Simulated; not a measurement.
**Collinear magnetic orders of EuAl2Ga2**

A self-consistent run ends on one state, which hangs on the start. Several orders of EuAl2Ga2 are therefore started and their energies compared.

Main program and level: unnamed code; PBE with U = 7.8 eV on Eu f; plane-wave spin-polarised DFT, collinear, default PAW files, self-consistent single point.

## 1. The starting structure

Symmetry: I4/mmm, No. 139, tetragonal system. Conventional cell: a = 4.272 Å, b = 4.272 Å, c = 10.961 Å, α = 90.00°, β = 90.00°, γ = 90.00°. Eu has 8 Ga at 3.27 Å and 8 Al at 3.47 Å nearest. Nearest to Al lie 4 Ga at 2.60 Å and 4 Al at 3.02 Å and 4 Eu at 3.47 Å. Nearest to Ga lie 1 Ga at 2.50 Å and 4 Al at 2.60 Å and 4 Eu at 3.27 Å. Farther neighbours are not listed.

## 2. Order 1, typed as ferro +

The density is converged from the given moments; the state reached depends on that start.

All moments start parallel, the simplest order.

input.yaml reads:

```yaml
crystal:
  lattice:
    - [-2.1361520742, 2.1361520742, 5.4806055178]
    - [2.1361520742, -2.1361520742, 5.4806055178]
    - [2.1361520742, 2.1361520742, -5.4806055178]
  atoms:
    - { symbol: Eu, position: [0.0, 0.0, 0.0], spin: 7.0 }
    - { symbol: Al, position: [0.75, 0.25, 0.5] }
    - { symbol: Al, position: [0.25, 0.75, 0.5] }
    - { symbol: Ga, position: [0.61412168, 0.61412168, 0.0] }
    - { symbol: Ga, position: [0.38587832, 0.38587832, 0.0] }
magnetization:
  spin_polarized: true
kpoints:
  mp_grid: { grid: [12, 12, 12] }
hamiltonian:
  xc: pbe
  hubbard:
    sites: [{ species: Eu, l: f, u_eff: 7.8 }]
    projectors: ortho-atomic
scf:
  occupations: { method: fermi_dirac, width: 0.15 }
  lower_state_search: "off"
checkpoint:
  write: ground.run
  compress: false
  write_wavefunctions: false
  write_every: 100000
```

On the command line:

```sh
$ dft run input.yaml --threads 4 --pin off --max-ram 8192MiB --backend cpu --events-out ev --progress --plain --runs-dir out
```

Planned after this: start 2: antiferro q=(0,0,1/2) +−; order 3, typed as antiferro q=(0,1/2,0) +−; start 4: antiferro q=(1/2,1/2,1/2) +−; the states side by side; against a Heisenberg model. Settings of the main run: cutoff 420 eV, 12×12×12 k-mesh, Fermi-Dirac occupations, smearing width 0.15 eV, search for lower states off, start orbitals atoms, PAW set soft 2.

In doubt: couplings from runs with rigid moments are approximate, which bears on exchange couplings and what follows from them.

Q: Predict the largest site moment in that state and next state.

Of the runs that finished, the antiferromagnetic state from the start «antiferro q=(1/2,1/2,1/2) +−» lies lowest, with moments up to 6.95 μB, 0.70 meV a magnetic atom below the next, a ferromagnetic state. The two lowest states lie so close that the mesh, the functional or spin–orbit coupling could swap them. The moments on Eu change by no more than 1 % between the orders, so they keep their size.

* lowest state found: antiferromagnetic (started as antiferro q=(1/2,1/2,1/2) +−)
* largest site moment in that state: 6.95 μB
* net moment a cell in that state: 0 μB
* next state: ferromagnetic, 0.696 meV a magnetic atom higher

The couplings rank the orders as the self-consistent runs do; the largest miss is 0.511 meV, on an order at 0.696 meV. These are free energies at a smearing of 0.15 eV; extrapolated to zero width the step to the next state is 0.0633 meV a magnetic atom.

Wall times in the study that this comes from, which may hold more runs than are used here (PBE+U, spin-polarised, EuAl2Ga2, cutoff 420 eV), all on 4 threads of Arm Neoverse V2, shared host:

| run | atoms | k-mesh | wall time |
| --- | --- | --- | --- |
| SCF | 5 | 12×12×12 | 43 s |
| SCF | 10 | 12×12×6 | 1.7 min |
| SCF | 10 | 12×6×12 | 2.6 min |
| SCF | 10 | 6×12×12 | 69 s |
| SCF, exchange couplings and bands, from a saved state | 10 | 6×12×12 | 6.1 min |

Each time is that of one step. Some steps read the files of earlier runs, which need not all be listed here.

[Logs and program files are shortened in this print: banners, set-up blocks, solver, clock and traceback lines can be left out without a mark of their own.]

[Logs are printed without paths, hosts, clocks, repeated set-up lines and the standing remarks that a program may print on its own settings, such as how far it seeks lower states.]

[Hosts, paths, dates, database ids (printed as entryN), source tags and the programs' standing remarks are cut or masked in the printed files.]

[Where a cell is said to come from a database of computed structures, the database is the Materials Project.]
